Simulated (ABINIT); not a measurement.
## A GW run on KCl (Sylvite) in ABINIT, with inputs changed

What do changed inputs do to GW on KCl (Sylvite)?

Main program and level: ABINIT 10.8.3; PBE and many-body steps on it, plane waves.

## (1) Set-up

Symmetry: Fm-3m, No. 225, cubic system. Conventional cell: a = 6.293 Å, b = 6.293 Å, c = 6.293 Å, α = 90.00°, β = 90.00°, γ = 90.00°. Nearest to K lie 6 Cl at 3.15 Å. Nearest to Cl lie 6 K at 3.15 Å. Farther neighbours and most contacts between anions are not listed.

The cell and positions come from the Crystallography Open Database and are kept as given unless a step says otherwise.

## (2) Screening, 4×4×4 mesh, 242 bands, screening to 217.7 eV

This step: ABINIT 10.8.3; RPA screening on PBE, plane waves, norm-conserving pseudopotentials.

The RPA dielectric matrix is built and inverted for each q.

run.abi reads:

```
acell 3*1.0 Angstrom
rprim 
  -0.000000000000 3.146470000000 3.146470000000
  3.146470000000 0.000000000000 3.146470000000
  3.146470000000 3.146470000000 -0.000000000000
ntypat 2
znucl 19 17
natom 2
typat 1 2
xred 
  0.000000000000 0.000000000000 0.000000000000
  0.500000000000 0.500000000000 0.500000000000
pp_dirpath "pseudos"
pseudos "K.upf, Cl.upf"
ecut 33
ngkpt 4 4 4
nshiftk 1
shiftk 0 0 0
kptopt 1
chksymbreak 0
istwfk *1
occopt 1
irdwfk 1
optdriver 3
nband 242
ecuteps 8
inclvkb 2
awtr 1
symchi 1
indata_prefix "in"
outdata_prefix "out"
tmpdata_prefix "tmp"
```

Command:

```bash
$ OMP_NUM_THREADS=1 mpirun -n 4 abinit run.abi > log
```

What it wrote:

```text
.Version 10.8.3 of ABINIT. v10.8.2 released Aug 2026.

 Symmetries : space group Fm -3 m (#225); Bravais cF (face-center cubic)
[... echo of the input left out ...]
== DATASET  1 ==================================================================
-   mpi_nproc: 4, omp_nthreads: 1 (-1 if OMP is not activated)

--- !DatasetInfo
iteration_state: {dtset: 1, }
dimensions: {natom: 2, nkpt: 8, mband: 242, nsppol: 1, nspinor: 1, nspden: 1, mpw: 3839, }
cutoff_energies: {ecut:  33.0, pawecutdg:  -1.0, }
electrons: {nelect:   1.60000000E+01, charge:   0.00000000E+00, occopt:   1.00000000E+00, tsmear:   1.00000000E-02, }

 SCREENING: Calculation of the susceptibility and dielectric matrices

 Based on a program developped by R.W. Godby, V. Olevano, G. Onida, and L. Reining.
 Incorporated in ABINIT by V. Olevano, G.-M. Rignanese, and M. Torrent.
.Using double precision arithmetic ; gwpc =  8

[... cell and pseudopotentials left out ...]
--------------------------------------------------------------------------------

 ==== K-mesh for the wavefunctions ====
 Number of points in the irreducible wedge :     8
[... list of points left out ...]
 Together with 48 symmetry operations and time-reversal symmetry
 yields    64 points in the full Brillouin Zone.

 ==== Q-mesh for the screening function ====
 Number of points in the irreducible wedge :     8
[... list of points left out ...]
 Together with 48 symmetry operations and time-reversal symmetry
 yields    64 points in the full Brillouin Zone.

 setmesh: FFT mesh size selected  =    36x   36x   36
          total number of points  =        46656

 vcoul_init : cutoff-mode = AUXILIARY_FUNCTION
 q-points for optical limit:   1
     1)      0.000010    0.000020    0.000030

- screening: taking advantage of time-reversal symmetry
- Maximum band index for partially occupied states nbvw = 8
- Remaining bands to be divided among processors   nbcw = 234
- Number of bands treated by each node ~58

 Number of electrons calculated from density =   16.0000; Expected =   16.0000
 average of density, n =  0.038056
 r_s =    1.8443
 omega_plasma =   18.8177 [eV]

 calculating chi0 at frequencies [eV] :
  1    0.000000E+00    0.000000E+00
  2    0.000000E+00    1.881772E+01

--------------------------------------------------------------------------------
  q-point number  1        q = ( 0.000000, 0.000000, 0.000000) [r.l.u.]
--------------------------------------------------------------------------------
[... chi0 elements left out ...]
 For q-point:  0.000010 0.000020 0.000030
  dielectric constant =   2.1775
  dielectric constant without local fields =   2.5856

  Average fulfillment of the sum rule on Im[epsilon] for q-point    1 :     82.39  [%]
[... wings left out ...]
  q-point number  2        q = ( 0.250000, 0.000000, 0.000000) [r.l.u.]
--------------------------------------------------------------------------------
[... chi0 elements left out ...]
  Average fulfillment of the sum rule on Im[epsilon] for q-point    2 :     85.11  [%]

 [... 6 further q-points ...]
```

Run time: 1.9 min. Hardware: 4 MPI ranks of Arm Neoverse V1, shared host; peak memory 2.1 GiB; 7.5 min of CPU time.

This step gave:

* ε∞ with local fields, on this mesh, along the program's q direction: 2.178
* the same without local fields: 2.586
* plasma frequency: 18.82 eV
* plane waves in the screening matrix: 459

Local fields lower ε∞ by 16 %.

## (3) Base

The self-energy is evaluated for the states that the input lists, and the levels follow from it, in one-shot runs by the linearised quasiparticle equation.

This step: G0W0 on PBE, plane waves, norm-conserving pseudopotentials.

Changes to run.abi since step 2:

```diff
@@ -23,8 +23,15 @@
 irdwfk 1
-optdriver 3
+optdriver 4
 nband 242
+gwcalctyp 0
+ecutsigx 33
+symsigma 1
+nkptgw 1
+kptgw 
+  0.0000000000 0.0000000000 0.0000000000
+bdgw 
+  6 12
 ecuteps 8
-inclvkb 2
-awtr 1
-symchi 1
+irdscr 1
+ppmodel 1
 indata_prefix "in"
```

What it wrote:

```text
.Version 10.8.3 of ABINIT. v10.8.2 released Aug 2026.

 Symmetries : space group Fm -3 m (#225); Bravais cF (face-center cubic)
[... echo of the input left out ...]
== DATASET  1 ==================================================================
-   mpi_nproc: 4, omp_nthreads: 1 (-1 if OMP is not activated)

--- !DatasetInfo
iteration_state: {dtset: 1, }
dimensions: {natom: 2, nkpt: 8, mband: 242, nsppol: 1, nspinor: 1, nspden: 1, mpw: 3839, }
cutoff_energies: {ecut:  33.0, pawecutdg:  -1.0, }
electrons: {nelect:   1.60000000E+01, charge:   0.00000000E+00, occopt:   1.00000000E+00, tsmear:   1.00000000E-02, }

 SIGMA: Calculation of the GW corrections

 Based on a program developped by R.W. Godby, V. Olevano, G. Onida, and L. Reining.
 Incorporated in ABINIT by V. Olevano, G.-M. Rignanese, and M. Torrent.
.Using double precision arithmetic ; gwpc =  8

[... cell and pseudopotentials left out ...]
--------------------------------------------------------------------------------

 ==== K-mesh for the wavefunctions ====
 Number of points in the irreducible wedge :     8
[... list of points left out ...]
 Together with 48 symmetry operations and time-reversal symmetry
 yields    64 points in the full Brillouin Zone.

 ==== Q-mesh for screening function ====
 Number of points in the irreducible wedge :     8
[... list of points left out ...]
 Together with 48 symmetry operations and time-reversal symmetry
 yields    64 points in the full Brillouin Zone.

 vcoul_init : cutoff-mode = AUXILIARY_FUNCTION
 q-points for optical limit:   1
     1)      0.000010    0.000020    0.000030
 setmesh: FFT mesh size selected  =    45x   45x   45
          total number of points  =        91125

 Number of electrons calculated from density =   16.0000; Expected =   16.0000
 average of density, n =  0.038056
 r_s =    1.8443
 omega_plasma =   18.8177 [eV]

 === KS Band Gaps ===
  >>>> For spin  1
   Minimum direct gap =   5.1895 [eV], located at k-point      :   0.0000  0.0000  0.0000
   Fundamental gap    =   5.1895 [eV], Top of valence bands at :   0.0000  0.0000  0.0000
                                       Bottom of conduction at :   0.0000  0.0000  0.0000
 SIGMA fundamental parameters:
 PLASMON POLE MODEL  1
 number of plane-waves for SigmaX                 3839
 number of plane-waves for SigmaC and W            459
 number of plane-waves for wavefunctions          3839
 number of bands                                   242
 number of independent spin polarizations            1
 number of spinorial components                      1
 number of k-points in IBZ                           8
 number of q-points in IBZ                           8
 number of symmetry operations                      48
 number of k-points in BZ                           64
 number of q-points in BZ                           64
 number of frequencies for dSigma/dE                 9
 frequency step for dSigma/dE [eV]                0.25
 number of omega for Sigma on real axis              0
 max omega for Sigma on real axis  [eV]           0.00
 zcut for avoiding poles [eV]                     0.10

 EPSILON^-1 parameters (SCR file):
 dimension of the eps^-1 matrix on file            459
 dimension of the eps^-1 matrix used               459
 number of plane-waves for wavefunctions          3839
 number of bands                                   242
 number of q-points in IBZ                           8
 number of frequencies                               2
 number of real frequencies                          1
 number of imag frequencies                          1

 matrix elements of self-energy operator (all in [eV])

 Perturbative Calculation

--- !SelfEnergy_ee
iteration_state: {dtset: 1, }
kpoint     : [   0.000,    0.000,    0.000, ]
spin       : 1
KS_gap     :    5.190
QP_gap     :    8.141
Delta_QP_KS:    2.952
data: !SigmaeeData |
     Band     E0 <VxcDFT>   SigX SigC(E0)      Z dSigC/dE  Sig(E)    E-E0       E
        6  -0.231 -14.148 -18.664   1.698   0.807  -0.239 -16.423  -2.276  -2.507
        7  -0.231 -14.148 -18.664   1.698   0.807  -0.239 -16.423  -2.276  -2.507
        8  -0.231 -14.148 -18.664   1.698   0.807  -0.239 -16.423  -2.276  -2.507
        9   4.958  -6.955  -3.245  -2.935   0.873  -0.146  -6.279   0.676   5.634
       10   8.135  -8.956  -4.051  -3.064   0.867  -0.153  -7.360   1.597   9.732
       11   8.135  -8.956  -4.051  -3.064   0.867  -0.153  -7.360   1.597   9.732
       12   8.135  -8.956  -4.051  -3.064   0.867  -0.153  -7.360   1.597   9.732

== END DATASET(S) ==============================================================
================================================================================

 -outvars: echo values of variables after computation  --------
           etotal      0.0000000000E+00
            nband         242
             nkpt           8
          spgroup         225
 [... the other variables as echoed above ...]

 Calculation completed.
```

It took 37 s on 4 MPI ranks; peak memory 2.3 GiB.

Numbers from this step:

```yaml
g0w0_gap_on_the_points_computed: 8.141 eV
starting_gap_on_the_mesh: 5.190 eV
k_of_the_valence_top: 0, 0, 0
k_of_the_conduction_bottom: 0, 0, 0
z_at_the_valence_top: 0.807
z_at_the_conduction_bottom: 0.873
least_direct_g0w0_gap_on_the_computed_points: 8.141 eV
```

The gap on the mesh goes from 5.19 eV to 8.14 eV, a correction of +2.95 eV.

## (4) Scissors in G

Changes to run.abi since step 3:

```diff
@@ -36,2 +36,3 @@
 ppmodel 1
+mbpt_sciss 1.0 eV
 indata_prefix "in"
```

What it wrote:

```text
.Version 10.8.3 of ABINIT. v10.8.2 released Aug 2026.

 Symmetries : space group Fm -3 m (#225); Bravais cF (face-center cubic)
[... echo of the input left out ...]
== DATASET  1 ==================================================================
-   mpi_nproc: 4, omp_nthreads: 1 (-1 if OMP is not activated)

--- !DatasetInfo
iteration_state: {dtset: 1, }
dimensions: {natom: 2, nkpt: 8, mband: 242, nsppol: 1, nspinor: 1, nspden: 1, mpw: 3839, }
cutoff_energies: {ecut:  33.0, pawecutdg:  -1.0, }
electrons: {nelect:   1.60000000E+01, charge:   0.00000000E+00, occopt:   1.00000000E+00, tsmear:   1.00000000E-02, }

 SIGMA: Calculation of the GW corrections

 Based on a program developped by R.W. Godby, V. Olevano, G. Onida, and L. Reining.
 Incorporated in ABINIT by V. Olevano, G.-M. Rignanese, and M. Torrent.
.Using double precision arithmetic ; gwpc =  8

[... cell and pseudopotentials left out ...]
--------------------------------------------------------------------------------

 ==== K-mesh for the wavefunctions ====
 Number of points in the irreducible wedge :     8
[... list of points left out ...]
 Together with 48 symmetry operations and time-reversal symmetry
 yields    64 points in the full Brillouin Zone.

 ==== Q-mesh for screening function ====
 Number of points in the irreducible wedge :     8
[... list of points left out ...]
 Together with 48 symmetry operations and time-reversal symmetry
 yields    64 points in the full Brillouin Zone.

 vcoul_init : cutoff-mode = AUXILIARY_FUNCTION
 q-points for optical limit:   1
     1)      0.000010    0.000020    0.000030
 setmesh: FFT mesh size selected  =    45x   45x   45
          total number of points  =        91125

 Number of electrons calculated from density =   16.0000; Expected =   16.0000
[...]
number of frequencies for dSigma/dE                 9
 frequency step for dSigma/dE [eV]                0.25
 number of omega for Sigma on real axis              0
 max omega for Sigma on real axis  [eV]           0.00
 zcut for avoiding poles [eV]                     0.10
 scissor energy [eV]                              1.00

 EPSILON^-1 parameters (SCR file):
 dimension of the eps^-1 matrix on file            459
 dimension of the eps^-1 matrix used               459
 number of plane-waves for wavefunctions          3839
 number of bands                                   242
 number of q-points in IBZ                           8
 number of frequencies                               2
 number of real frequencies                          1
 number of imag frequencies                          1

 matrix elements of self-energy operator (all in [eV])

 Perturbative Calculation

--- !SelfEnergy_ee
iteration_state: {dtset: 1, }
kpoint     : [   0.000,    0.000,    0.000, ]
spin       : 1
KS_gap     :    5.190
QP_gap     :    8.222
Delta_QP_KS:    3.032
data: !SigmaeeData |
     Band     E0 <VxcDFT>   SigX SigC(E0)      Z dSigC/dE  Sig(E)    E-E0       E
        6  -0.231 -14.148 -18.664   1.746   0.809  -0.237 -16.388  -2.241  -2.472
        7  -0.231 -14.148 -18.664   1.746   0.809  -0.237 -16.388  -2.241  -2.472
        8  -0.231 -14.148 -18.664   1.746   0.809  -0.237 -16.388  -2.241  -2.472
        9   4.958  -6.955  -3.245  -2.948   0.873  -0.145  -6.163   0.792   5.750
       10   8.135  -8.956  -4.051  -3.077   0.868  -0.152  -7.238   1.719   9.854
       11   8.135  -8.956  -4.051  -3.077   0.868  -0.152  -7.238   1.719   9.854
       12   8.135  -8.956  -4.051  -3.077   0.868  -0.152  -7.238   1.719   9.854

== END DATASET(S) ==============================================================
================================================================================

 -outvars: echo values of variables after computation  --------
           etotal      0.0000000000E+00
            nband         242
             nkpt           8
          spgroup         225
 [... the other variables as echoed above ...]

 Calculation completed.
```

The job ended after 37 s (4 MPI ranks; peak memory 2.3 GiB; 2.5 min of CPU time).

Numbers from this step:

```yaml
g0w0_gap_on_the_points_computed: 8.222 eV
starting_gap_on_the_mesh: 5.190 eV
k_of_the_valence_top: 0, 0, 0
k_of_the_conduction_bottom: 0, 0, 0
z_at_the_valence_top: 0.809
z_at_the_conduction_bottom: 0.873
least_direct_g0w0_gap_on_the_computed_points: 8.222 eV
```

## (5) Exchange cutoff

Changes to run.abi since step 4:

```diff
@@ -26,3 +26,3 @@
 gwcalctyp 0
-ecutsigx 33
+ecutsigx 5
 symsigma 1
@@ -36,3 +36,2 @@
 ppmodel 1
-mbpt_sciss 1.0 eV
 indata_prefix "in"
```

What it wrote:

```text
.Version 10.8.3 of ABINIT. v10.8.2 released Aug 2026.

 Symmetries : space group Fm -3 m (#225); Bravais cF (face-center cubic)
[... echo of the input left out ...]
== DATASET  1 ==================================================================
-   mpi_nproc: 4, omp_nthreads: 1 (-1 if OMP is not activated)

--- !DatasetInfo
iteration_state: {dtset: 1, }
dimensions: {natom: 2, nkpt: 8, mband: 242, nsppol: 1, nspinor: 1, nspden: 1, mpw: 3839, }
cutoff_energies: {ecut:  33.0, pawecutdg:  -1.0, }
electrons: {nelect:   1.60000000E+01, charge:   0.00000000E+00, occopt:   1.00000000E+00, tsmear:   1.00000000E-02, }

 SIGMA: Calculation of the GW corrections

 Based on a program developped by R.W. Godby, V. Olevano, G. Onida, and L. Reining.
 Incorporated in ABINIT by V. Olevano, G.-M. Rignanese, and M. Torrent.
.Using double precision arithmetic ; gwpc =  8

[... cell and pseudopotentials left out ...]
--------------------------------------------------------------------------------

 ==== K-mesh for the wavefunctions ====
 Number of points in the irreducible wedge :     8
[... list of points left out ...]
 Together with 48 symmetry operations and time-reversal symmetry
 yields    64 points in the full Brillouin Zone.

 ==== Q-mesh for screening function ====
 Number of points in the irreducible wedge :     8
[... list of points left out ...]
 Together with 48 symmetry operations and time-reversal symmetry
 yields    64 points in the full Brillouin Zone.

 vcoul_init : cutoff-mode = AUXILIARY_FUNCTION
 q-points for optical limit:   1
     1)      0.000010    0.000020    0.000030
 setmesh: FFT mesh size selected  =    32x   32x   32
          total number of points  =        32768

 Number of electrons calculated from density =   16.0000; Expected =   16.0000
[...]
number of q-points in BZ                           64
 number of frequencies for dSigma/dE                 9
 frequency step for dSigma/dE [eV]                0.25
 number of omega for Sigma on real axis              0
 max omega for Sigma on real axis  [eV]           0.00
 zcut for avoiding poles [eV]                     0.10

 EPSILON^-1 parameters (SCR file):
 dimension of the eps^-1 matrix on file            459
 dimension of the eps^-1 matrix used               229
 number of plane-waves for wavefunctions          3839
 number of bands                                   242
 number of q-points in IBZ                           8
 number of frequencies                               2
 number of real frequencies                          1
 number of imag frequencies                          1

 matrix elements of self-energy operator (all in [eV])

 Perturbative Calculation

--- !SelfEnergy_ee
iteration_state: {dtset: 1, }
kpoint     : [   0.000,    0.000,    0.000, ]
spin       : 1
KS_gap     :    5.190
QP_gap     :    8.039
Delta_QP_KS:    2.850
data: !SigmaeeData |
     Band     E0 <VxcDFT>   SigX SigC(E0)      Z dSigC/dE  Sig(E)    E-E0       E
        6  -0.231 -14.148 -18.496   1.786   0.809  -0.236 -16.222  -2.074  -2.306
        7  -0.231 -14.148 -18.496   1.786   0.809  -0.236 -16.222  -2.074  -2.306
        8  -0.231 -14.148 -18.496   1.786   0.809  -0.236 -16.222  -2.074  -2.306
        9   4.958  -6.955  -3.160  -2.907   0.873  -0.145  -6.179   0.775   5.733
       10   8.135  -8.956  -3.813  -3.060   0.868  -0.152  -7.148   1.809   9.944
       11   8.135  -8.956  -3.813  -3.060   0.868  -0.152  -7.148   1.809   9.944
       12   8.135  -8.956  -3.813  -3.060   0.868  -0.152  -7.148   1.809   9.944

== END DATASET(S) ==============================================================
================================================================================

 -outvars: echo values of variables after computation  --------
           etotal      0.0000000000E+00
            nband         242
             nkpt           8
          spgroup         225
 [... the other variables as echoed above ...]

 Calculation completed.
```

It took 12 s on 4 MPI ranks; peak memory 1.3 GiB; 46 s of CPU time.

This step gave:

```yaml
g0w0_gap_on_the_points_computed: 8.039 eV
starting_gap_on_the_mesh: 5.190 eV
k_of_the_valence_top: 0, 0, 0
k_of_the_conduction_bottom: 0, 0, 0
z_at_the_valence_top: 0.809
z_at_the_conduction_bottom: 0.873
least_direct_g0w0_gap_on_the_computed_points: 8.039 eV
```

(Part 1 of 2 ends here.)

[Paths, hosts, dates, memory and timing lines, banners, echoed tables and standing remarks are left out of the program output.]

[Logs are printed without paths, hosts, clocks, repeated set-up lines and the standing remarks that a program may print on its own settings, such as how far it seeks lower states.]

[Runs of the session that timed out or met a known fault of the program may be left out.]

[Hosts, paths, dates, database ids (printed as entryN), source tags and the programs' standing remarks are cut or masked in the printed files.]

[G0W0 gaps are taken among the corrected bands and points alone; a level outside them can change the order at an edge.]

[Where the unnamed code stands beside ABINIT at settings called matched, ABINIT's density can come from a denser mesh and the files from another edition; pairs whose starting gaps differed by over 0.03 eV were left out, so agreement reads better than it is.]
